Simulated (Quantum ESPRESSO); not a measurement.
# InP (F-43m): converging a phonon run, part 3 of 4

Aim: how the phonons of InP (F-43m) move with one setting, and at what cost.

Quantum ESPRESSO 7.5; DFT LDA, scalar-relativistic, plane waves, PseudoDojo norm-conserving pseudopotentials.

So far. Step 6 (Modes with the sum rule): The rule moves no optical mode by more than 0.1 cm⁻¹. Step 7 (The LO-TO splitting (1 0 0)): The field moves one mode, from 304 to 334 cm⁻¹; the others stay. The relaxed cell has a = 5.823 Å (conventional setting).

The database entry behind the starting cell differs from later determinations by our own check (0.1 to 0.3 % short, probably kX units), so it need not match the best structure at ambient conditions.

### Step 11. Linear response at Γ, k mesh 6×6×6

It starts from a fresh copy of the ground state of step 10.

Contents of ph.in:

```
phonons
&INPUTPH
  prefix = 'x'
  outdir = './tmp'
  fildyn = 's.dyn'
  tr2_ph = 1.0d-18
  epsil  = .true.
/
0.000000000000 0.000000000000 0.000000000000
```

The run is started by

```console
OMP_NUM_THREADS=1 mpirun -n 8 ph.x -nk 8 -in ph.in > ph.out
```

Log:

```text
[banners, grids, parts of the stress and lines that vanish by symmetry left out]
[banner, memory and clock lines left out]
Program PHONON v.7.5

[...]
Exchange-correlation= PW
                           (   1   4   0   0   0   0   0)
[...]
kinetic-energy cut-off    =      77.0000  Ry
     charge density cut-off    =     308.0000  Ry
     convergence threshold     =      1.0E-18
[...]
Exchange-correlation= PW
                           (   1   4   0   0   0   0   0)
[...]
q = (   0.0000000   0.0000000   0.0000000 )
     25 Sym.Ops. (with q -> -q+G )
     G cutoff =  944.5243  (  30467 G-vectors)     FFT grid: ( 45, 45, 45)
     number of k points=    16
[...]
Mode symmetry, T_d (-43m)  point group:
[...]
Dielectric constant
[...]
End of electric fields calculation
          Dielectric constant in cartesian axis
          (      28.346233560      -0.000000000      -0.000000000 )
[...]
Ey  (       -0.00000        2.56611        0.00000 )
      Ez  (       -0.00000        0.00000        2.56611 )
           atom    2  P     Mean Z*:       -3.05129
      Ex  (       -3.05129       -0.00000       -0.00000 )
      Ey  (       -0.00000       -3.05129        0.00000 )
      Ez  (       -0.00000        0.00000       -3.05129 )
          Effective charges Sum: Mean:       -0.48518
[...]
Effective charges (d Force / dE) in cartesian axis with asr applied:
           atom    1  In    Mean Z*:        2.80870
[...]
atom    2  P     Mean Z*:       -2.80870
[...]
q = (    0.000000000   0.000000000   0.000000000 )
[...]
freq (    1) =       0.052288 [THz] =       1.744135 [cm-1]
     freq (    2) =       0.052288 [THz] =       1.744135 [cm-1]
     freq (    3) =       0.052288 [THz] =       1.744135 [cm-1]
     freq (    4) =       9.129060 [THz] =     304.512670 [cm-1]
     freq (    5) =       9.129060 [THz] =     304.512670 [cm-1]
     freq (    6) =       9.129060 [THz] =     304.512670 [cm-1]
[...]
Mode symmetry, T_d (-43m)  point group:
     freq (   1-   3) =          1.7  [cm-1]   --> T_2  G_15 P_4   I+R
     freq (   4-   6) =        304.5  [cm-1]   --> T_2  G_15 P_4   I+R
```

Elapsed: 56 s, on 8 MPI ranks of Arm Neoverse V1, shared host; 7.4 min of CPU time.

### Step 12. Ground state, k mesh 8×8×8

Contents of scf.in:

```
&CONTROL
  calculation = 'scf'
  prefix      = 'x'
  outdir      = './tmp'
  pseudo_dir  = './pseudo'
  tprnfor     = .true.
  tstress     = .true.
/
&SYSTEM
  ibrav       = 2
  celldm(1)   = 11.0029994
  nat         = 2
  ntyp        = 2
  ecutwfc     = 77.0
  occupations = 'fixed'
  nbnd        = 11
/
&ELECTRONS
  conv_thr         = 1.0d-12
  mixing_beta      = 0.7
  electron_maxstep = 100
/
ATOMIC_SPECIES
 In    114.8180  In.upf
 P      30.9738  P.upf
ATOMIC_POSITIONS crystal
 In     0.000000000   0.000000000   0.000000000
 P      0.250000000   0.250000000   0.250000000
K_POINTS automatic
 8 8 8 0 0 0
```

The run is started by

```console
OMP_NUM_THREADS=1 mpirun -n 8 pw.x -nk 8 -in scf.in > scf.out
```

Log:

```text
[banners, grids, parts of the stress and lines that vanish by symmetry left out]
[banner, memory and clock lines left out]
Program PWSCF v.7.5

[...]
kinetic-energy cutoff     =      77.0000  Ry
     charge density cutoff     =     308.0000  Ry
     scf convergence threshold =      1.0E-12
[...]
Exchange-correlation= SLA  PW   NOGX NOGC
                           (   1   4   0   0   0   0   0)
[...]
24 Sym. Ops. (no inversion) found
[...]
number of k points=    29
[...]
End of self-consistent calculation
[...]
highest occupied, lowest unoccupied level (ev):     7.1394    7.7337
!    total energy              =    -146.43868010 Ry
[...]
convergence has been achieved in  11 iterations
[...]
atom    1 type  1   force =     0.00000000    0.00000000    0.00000000
     atom    2 type  2   force =     0.00000000    0.00000000    0.00000000
     Total force =     0.000000     Total SCF correction =     0.000000
[...]
total   stress  (Ry/bohr**3)                   (kbar)     P=       -0.09
[...]
XML data file, charge density, pseudopotentials, collected wavefunctions
```

The job ended after 5.4 s (8 MPI ranks; 42 s of CPU time).

### Step 13. Linear response at Γ, k mesh 8×8×8

It starts from a fresh copy of the ground state of step 12.

ph.in is that of step 11.

The run is started by

```console
OMP_NUM_THREADS=1 mpirun -n 8 ph.x -nk 8 -in ph.in > ph.out
```

Log:

```text
[banners, grids, parts of the stress and lines that vanish by symmetry left out]
[banner, memory and clock lines left out]
Program PHONON v.7.5

[...]
Exchange-correlation= PW
                           (   1   4   0   0   0   0   0)
[...]
kinetic-energy cut-off    =      77.0000  Ry
     charge density cut-off    =     308.0000  Ry
     convergence threshold     =      1.0E-18
[...]
Exchange-correlation= PW
                           (   1   4   0   0   0   0   0)
[...]
q = (   0.0000000   0.0000000   0.0000000 )
     25 Sym.Ops. (with q -> -q+G )
     G cutoff =  944.5243  (  30467 G-vectors)     FFT grid: ( 45, 45, 45)
     number of k points=    29
[...]
Mode symmetry, T_d (-43m)  point group:
[...]
Dielectric constant
[...]
End of electric fields calculation
          Dielectric constant in cartesian axis
          (      18.128343603       0.000000000       0.000000000 )
[...]
Ey  (       -0.00000        2.50189        0.00000 )
      Ez  (       -0.00000        0.00000        2.50189 )
           atom    2  P     Mean Z*:       -2.65132
      Ex  (       -2.65132       -0.00000       -0.00000 )
      Ey  (       -0.00000       -2.65132        0.00000 )
      Ez  (        0.00000        0.00000       -2.65132 )
          Effective charges Sum: Mean:       -0.14943
[...]
Effective charges (d Force / dE) in cartesian axis with asr applied:
           atom    1  In    Mean Z*:        2.57661
[...]
atom    2  P     Mean Z*:       -2.57661
[...]
q = (    0.000000000   0.000000000   0.000000000 )
[...]
freq (    1) =      -0.035122 [THz] =      -1.171540 [cm-1]
     freq (    2) =      -0.035122 [THz] =      -1.171540 [cm-1]
     freq (    3) =      -0.035122 [THz] =      -1.171540 [cm-1]
     freq (    4) =       9.122159 [THz] =     304.282483 [cm-1]
     freq (    5) =       9.122159 [THz] =     304.282483 [cm-1]
     freq (    6) =       9.122159 [THz] =     304.282483 [cm-1]
[...]
Mode symmetry, T_d (-43m)  point group:
     freq (   1-   3) =         -1.2  [cm-1]   --> T_2  G_15 P_4   I+R
     freq (   4-   6) =        304.3  [cm-1]   --> T_2  G_15 P_4   I+R
```

Elapsed: 1.8 min, on 8 MPI ranks.

### Step 14. Self-consistent run for the response, k mesh 10×10×10

scf.in, as its differences from that of step 12:

```diff
@@ -29,2 +29,2 @@
 K_POINTS automatic
- 8 8 8 0 0 0
+ 10 10 10 0 0 0
```

The run is started by

```console
OMP_NUM_THREADS=1 mpirun -n 8 pw.x -nk 8 -in scf.in > scf.out
```

Log:

```text
[banners, grids, parts of the stress and lines that vanish by symmetry left out]
[banner, memory and clock lines left out]
Program PWSCF v.7.5

[...]
kinetic-energy cutoff     =      77.0000  Ry
     charge density cutoff     =     308.0000  Ry
     scf convergence threshold =      1.0E-12
[...]
Exchange-correlation= SLA  PW   NOGX NOGC
                           (   1   4   0   0   0   0   0)
[...]
24 Sym. Ops. (no inversion) found
[...]
number of k points=    47
[...]
End of self-consistent calculation
[...]
highest occupied, lowest unoccupied level (ev):     7.1380    7.7330
!    total energy              =    -146.43883236 Ry
[...]
convergence has been achieved in  10 iterations
[...]
atom    1 type  1   force =     0.00000000   -0.00000000    0.00000000
     atom    2 type  2   force =    -0.00000000    0.00000000   -0.00000000
     Total force =     0.000000     Total SCF correction =     0.000000
[...]
total   stress  (Ry/bohr**3)                   (kbar)     P=       -0.00
[...]
XML data file, charge density, pseudopotentials, collected wavefunctions
```

Wall time 7.2 s (8 MPI ranks); 57 s of CPU time.

### Step 15. Linear response at Γ, k mesh 10×10×10

It starts from a fresh copy of the ground state of step 14.

ph.in is that of step 13.

The run is started by

```console
OMP_NUM_THREADS=1 mpirun -n 8 ph.x -nk 8 -in ph.in > ph.out
```

Log:

```text
[banners, grids, parts of the stress and lines that vanish by symmetry left out]
[banner, memory and clock lines left out]
Program PHONON v.7.5

[...]
Exchange-correlation= PW
                           (   1   4   0   0   0   0   0)
[...]
kinetic-energy cut-off    =      77.0000  Ry
     charge density cut-off    =     308.0000  Ry
     convergence threshold     =      1.0E-18
[...]
Exchange-correlation= PW
                           (   1   4   0   0   0   0   0)
[...]
q = (   0.0000000   0.0000000   0.0000000 )
     25 Sym.Ops. (with q -> -q+G )
     G cutoff =  944.5243  (  30467 G-vectors)     FFT grid: ( 45, 45, 45)
     number of k points=    47
[...]
Mode symmetry, T_d (-43m)  point group:
[...]
Dielectric constant
[...]
End of electric fields calculation
          Dielectric constant in cartesian axis
          (      14.631526778       0.000000000       0.000000000 )
[...]
Ey  (        0.00000        2.47880        0.00000 )
      Ez  (       -0.00000        0.00000        2.47880 )
           atom    2  P     Mean Z*:       -2.53295
      Ex  (       -2.53295        0.00000       -0.00000 )
      Ey  (       -0.00000       -2.53295       -0.00000 )
      Ez  (        0.00000       -0.00000       -2.53295 )
          Effective charges Sum: Mean:       -0.05415
[...]
Effective charges (d Force / dE) in cartesian axis with asr applied:
           atom    1  In    Mean Z*:        2.50587
[...]
atom    2  P     Mean Z*:       -2.50587
[...]
q = (    0.000000000   0.000000000   0.000000000 )
[...]
freq (    1) =       0.024557 [THz] =       0.819137 [cm-1]
     freq (    2) =       0.024557 [THz] =       0.819137 [cm-1]
     freq (    3) =       0.024557 [THz] =       0.819137 [cm-1]
     freq (    4) =       9.120466 [THz] =     304.225988 [cm-1]
     freq (    5) =       9.120466 [THz] =     304.225988 [cm-1]
     freq (    6) =       9.120466 [THz] =     304.225988 [cm-1]
[...]
Mode symmetry, T_d (-43m)  point group:
     freq (   1-   3) =          0.8  [cm-1]   --> T_2  G_15 P_4   I+R
     freq (   4-   6) =        304.2  [cm-1]   --> T_2  G_15 P_4   I+R
```

Wall time 2.6 min (8 MPI ranks); 21 min of CPU time.

### Step 16. Linear response at Γ, k mesh 12×12×12

It starts from a fresh copy of the ground state of step 4.

ph.in is that of step 15.

Log:

```text
[banners, grids, parts of the stress and lines that vanish by symmetry left out]
[banner, memory and clock lines left out]
Program PHONON v.7.5

[...]
Exchange-correlation= PW
                           (   1   4   0   0   0   0   0)
[...]
kinetic-energy cut-off    =      77.0000  Ry
     charge density cut-off    =     308.0000  Ry
     convergence threshold     =      1.0E-18
[...]
Exchange-correlation= PW
                           (   1   4   0   0   0   0   0)
[...]
q = (   0.0000000   0.0000000   0.0000000 )
     25 Sym.Ops. (with q -> -q+G )
     G cutoff =  944.5243  (  30467 G-vectors)     FFT grid: ( 45, 45, 45)
     number of k points=    72
[...]
Mode symmetry, T_d (-43m)  point group:
[...]
Dielectric constant
[...]
End of electric fields calculation
          Dielectric constant in cartesian axis
          (      13.168826163       0.000000000      -0.000000000 )
[...]
Ey  (       -0.00000        2.46931        0.00000 )
      Ez  (       -0.00000        0.00000        2.46931 )
           atom    2  P     Mean Z*:       -2.49180
      Ex  (       -2.49180       -0.00000       -0.00000 )
      Ey  (        0.00000       -2.49180       -0.00000 )
      Ez  (        0.00000       -0.00000       -2.49180 )
          Effective charges Sum: Mean:       -0.02249
[...]
Effective charges (d Force / dE) in cartesian axis with asr applied:
           atom    1  In    Mean Z*:        2.48055
[...]
atom    2  P     Mean Z*:       -2.48055
[...]
q = (    0.000000000   0.000000000   0.000000000 )
[...]
freq (    1) =       0.049944 [THz] =       1.665951 [cm-1]
     freq (    2) =       0.049944 [THz] =       1.665951 [cm-1]
     freq (    3) =       0.049944 [THz] =       1.665951 [cm-1]
     freq (    4) =       9.119886 [THz] =     304.206645 [cm-1]
     freq (    5) =       9.119886 [THz] =     304.206645 [cm-1]
     freq (    6) =       9.119886 [THz] =     304.206645 [cm-1]
[...]
Mode symmetry, T_d (-43m)  point group:
     freq (   1-   3) =          1.7  [cm-1]   --> T_2  G_15 P_4   I+R
     freq (   4-   6) =        304.2  [cm-1]   --> T_2  G_15 P_4   I+R
```

Run time: 3.9 min. Hardware: 8 MPI ranks; 31 min of CPU time.

The highest optical mode without the LO-TO term lies at 304.2 cm⁻¹, -0.0 from the run before.

### Step 17. Ground state, k mesh 14×14×14

scf.in, as its differences from that of step 14:

```diff
@@ -29,2 +29,2 @@
 K_POINTS automatic
- 10 10 10 0 0 0
+ 14 14 14 0 0 0
```

The run is started by

```console
OMP_NUM_THREADS=1 mpirun -n 8 pw.x -nk 8 -in scf.in > scf.out
```

Log:

```text
[banners, grids, parts of the stress and lines that vanish by symmetry left out]
[banner, memory and clock lines left out]
Program PWSCF v.7.5

[...]
kinetic-energy cutoff     =      77.0000  Ry
     charge density cutoff     =     308.0000  Ry
     scf convergence threshold =      1.0E-12
[...]
Exchange-correlation= SLA  PW   NOGX NOGC
                           (   1   4   0   0   0   0   0)
[...]
24 Sym. Ops. (no inversion) found
[...]
number of k points=   104
[...]
End of self-consistent calculation
[...]
highest occupied, lowest unoccupied level (ev):     7.1375    7.7327
!    total energy              =    -146.43887403 Ry
[...]
convergence has been achieved in  11 iterations
[...]
atom    1 type  1   force =    -0.00000000   -0.00000000    0.00000000
     atom    2 type  2   force =     0.00000000    0.00000000    0.00000000
     Total force =     0.000000     Total SCF correction =     0.000000
[...]
total   stress  (Ry/bohr**3)                   (kbar)     P=        0.05
[...]
XML data file, charge density, pseudopotentials, collected wavefunctions
```

Elapsed: 15 s, on 8 MPI ranks.

### Step 18. Zone-centre response, k mesh 14×14×14

It starts from a fresh copy of the ground state of step 17.

ph.in is that of step 16.

The run is started by

```console
OMP_NUM_THREADS=1 mpirun -n 8 ph.x -nk 8 -in ph.in > ph.out
```

Log:

```text
[banners, grids, parts of the stress and lines that vanish by symmetry left out]
[banner, memory and clock lines left out]
Program PHONON v.7.5

[...]
Exchange-correlation= PW
                           (   1   4   0   0   0   0   0)
[...]
kinetic-energy cut-off    =      77.0000  Ry
     charge density cut-off    =     308.0000  Ry
     convergence threshold     =      1.0E-18
[...]
Exchange-correlation= PW
                           (   1   4   0   0   0   0   0)
[...]
q = (   0.0000000   0.0000000   0.0000000 )
     25 Sym.Ops. (with q -> -q+G )
     G cutoff =  944.5243  (  30467 G-vectors)     FFT grid: ( 45, 45, 45)
     number of k points=   104
[...]
Mode symmetry, T_d (-43m)  point group:
[...]
Dielectric constant
[...]
End of electric fields calculation
          Dielectric constant in cartesian axis
          (      12.474311784       0.000000000       0.000000000 )
[...]
Ey  (        0.00000        2.46504        0.00000 )
      Ez  (       -0.00000        0.00000        2.46504 )
           atom    2  P     Mean Z*:       -2.47551
      Ex  (       -2.47551        0.00000       -0.00000 )
      Ey  (        0.00000       -2.47551       -0.00000 )
      Ez  (       -0.00000       -0.00000       -2.47551 )
          Effective charges Sum: Mean:       -0.01047
[...]
Effective charges (d Force / dE) in cartesian axis with asr applied:
           atom    1  In    Mean Z*:        2.47028
[...]
atom    2  P     Mean Z*:       -2.47028
[...]
q = (    0.000000000   0.000000000   0.000000000 )
[...]
freq (    1) =      -0.028428 [THz] =      -0.948245 [cm-1]
     freq (    2) =      -0.028428 [THz] =      -0.948245 [cm-1]
     freq (    3) =      -0.028428 [THz] =      -0.948245 [cm-1]
     freq (    4) =       9.119597 [THz] =     304.197013 [cm-1]
     freq (    5) =       9.119597 [THz] =     304.197013 [cm-1]
     freq (    6) =       9.119597 [THz] =     304.197013 [cm-1]
[...]
Mode symmetry, T_d (-43m)  point group:
     freq (   1-   3) =         -0.9  [cm-1]   --> T_2  G_15 P_4   I+R
     freq (   4-   6) =        304.2  [cm-1]   --> T_2  G_15 P_4   I+R
```

Run time: 5.5 min. Hardware: 8 MPI ranks; 44 min of CPU time.

The highest optical mode without the LO-TO term lies at 304.2 cm⁻¹, -0.0 from the run before.

[end of part 3 of 4]

[Host names and launcher messages were left out of these logs when they were recorded.]

[Logs are printed without paths, hosts, clocks, repeated set-up lines and the standing remarks that a program may print on its own settings, such as how far it seeks lower states.]

[Hosts, paths, dates, database ids (printed as entryN), source tags and the programs' standing remarks are cut or masked in the printed files.]
